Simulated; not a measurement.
# Calculated records

Some values are withheld and marked by numbers in brackets.

```cif
data_znbr2
_symmetry_space_group_name_H-M 'P 1'
_symmetry_Int_Tables_number 1
_cell_length_a 3.7333
_cell_length_b 3.7333
_cell_length_c 17.8992
_cell_angle_alpha 90.000
_cell_angle_beta 90.000
_cell_angle_gamma 60.176
_cell_volume 216.43
loop_
_atom_site_label
_atom_site_type_symbol
_atom_site_fract_x
_atom_site_fract_y
_atom_site_fract_z
_atom_site_occupancy
Br1 Br 0.46929 0.46929 0.58245 1
Zn2 Zn 0.80372 0.80372 0.50000 1
Br3 Br 0.13815 0.13815 0.41755 1
_calc_subject 'Angle-resolved view of monolayer ZnBr2'
_calc_method 'DFT, r2SCAN, plane-wave PAW, default files, scalar-relativistic'
_calc_program 'unnamed code'
_calc_settings_of_one_run 'cutoff 500 eV, 8×8×1 k-mesh, Fermi-Dirac occupations, smearing width 0.02 eV, photon energies (21.2, 60, 600, 1486.7, 8047.8) eV, gaussian fwhm 0.45 eV, lorentzian fwhm at zero 0.2 eV, lorentzian slope 0.05 eV per eV, sample temperature 20 K, light linear, analyser angle 54.7 deg from the beam (unpolarised) or the polarisation (linear), emission gaussian fwhm 0.8 eV, DOS method Gaussian, spectral half width 0.15 eV, supercell matrix ([1, 0, 0], [0, 1, 0], [0, 0, 1]), paw'
_calc_cost '4 runs, 1.9 min in all on 2 threads of Arm Neoverse V2, shared host (the runs of this entry)'
_calc_notes 'The program’s warnings: xc potential rough in thin density. The affinity uses the Kohn–Sham gap, which is too small, so the true affinity is lower and the true ionisation potential usually higher.'
_calc_ionisation_potential '[2]'
_calc_electron_affinity_kohn_sham '[1]'
```

Q: Give the missing entries.

[1] electron affinity (Kohn–Sham) (ZnBr2): 3.29 eV. The valence top of monolayer ZnBr2 lies 7.36 eV below the vacuum and the lowest empty level 3.29 eV.
[2] ionisation potential (ZnBr2): 7.36 eV. The valence top of monolayer ZnBr2 lies 7.36 eV below the vacuum and the lowest empty level 3.29 eV.

[Logs are printed without paths, hosts, clocks, repeated set-up lines and the standing remarks that a program may print on its own settings, such as how far it seeks lower states.]

[Hosts, paths, dates, database ids (printed as entryN), source tags and the programs' standing remarks are cut or masked in the printed files.]

[Maps of the electrostatic potential energy from the program leave out the sawtooth potential of an applied field or a dipole correction, so their vacuum need not be flat; work functions include it.]
